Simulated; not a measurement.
Consider ThS (Fm-3m), space group Fm-3m.

It takes space group Fm-3m (No. 225, cubic). Conventional cell: a = 5.682 Å, b = 5.682 Å, c = 5.682 Å, α = 90.00°, β = 90.00°, γ = 90.00°. Nearest to Th lie 6 S at 2.84 Å. Nearest to S lie 6 Th at 2.84 Å. Farther neighbours and most contacts between anions are not listed.

```
Th S
1.0
     0.00000    2.84100    2.84100
     2.84100    0.00000    2.84100
     2.84100    2.84100    0.00000
Th S
1 1
Direct
  0.00000 0.00000 0.00000
  0.50000 0.50000 0.50000
```

Level of theory: DFT PBEsol, scalar-relativistic, plane waves, PAW. Run with cutoff 420 eV, 12×12×12 k-mesh, 4×4×4 q-mesh, Methfessel-Paxton occupations, smearing width 0.2 eV, PAW set soft 2. The volume was held at that of the database entry and not relaxed, so the modes belong to a cell under -1.93 GPa at this level. With no gap, or one that is small against the smearing, the frequencies hang on the k mesh and the smearing, most of all near Kohn anomalies. Spin-orbit coupling is left out, which can matter for the heavy elements here.

Interpolated from a 4×4×4 q mesh.

Question: What does the calculation give for the phonon branches?

With 2 atoms in the cell there are 6 branches, three of them acoustic and zero at Γ. The masses differ by a factor of 7.2 (Th against S): the 3 top branches, three for each S, split off, and on this path no mode lies between 111 and 282 cm⁻¹. On this path the spectrum ends at 311 cm⁻¹ (between Γ and X). No branch goes imaginary on this path.

Phonon branches along the path, in cm⁻¹:

```csv
point,branch 1,branch 2,branch 3,branch 4,branch 5,branch 6
Γ,0,0,0,284,284,284
halfway,48,48,103,282,282,311
X,70,70,71,283,283,287
halfway,72,76,77,286,286,289
U,72,88,89,284,294,300
jump to K,72,88,89,284,294,300
halfway,48,89,100,282,301,306
Γ,0,0,0,284,284,284
halfway,72,72,84,294,294,300
L,100,100,111,303,303,307
halfway,89,91,101,294,294,309
W,71,71,103,282,282,310
halfway,69,73,90,284,285,297
X,70,70,71,283,283,287
```

The phonon branches as a text plot (rows in cm⁻¹):

```
    304 |   ******        ********          ******************
    291 | **      *********      *****  ******       ****     ***
    278 |**************   **************                 ********
    265 |
    252 |
    239 |
    226 |
    214 |
    201 |
    188 |
    175 |
    162 |
    149 |
    136 |
    123 |
    110 |       *            ***               ******
     97 |    *** *         ******            *****************
     84 |   *     **    ***     **          ***       ***     *
     71 |         ***********    ***       **            ********
     58 |  *    **           ***  **      **
     45 |    ***                **  *     *
     32 | * *                     ** *   *
     19 |  *                        **  *
      6 |**                          ***
         Γ           X  U|K            Γ         L        W     X
```

Run time: 3.8 min on 4 threads of Arm Neoverse V2, shared host (DFPT phonons, PBEsol, ThS, 2 atoms, k-mesh 12×12×12, cutoff 420 eV, q-mesh 4×4×4).

[Logs are printed without paths, hosts, clocks, repeated set-up lines and the standing remarks that a program may print on its own settings, such as how far it seeks lower states.]

[Hosts, paths, dates, database ids (printed as entryN), source tags and the programs' standing remarks are cut or masked in the printed files.]
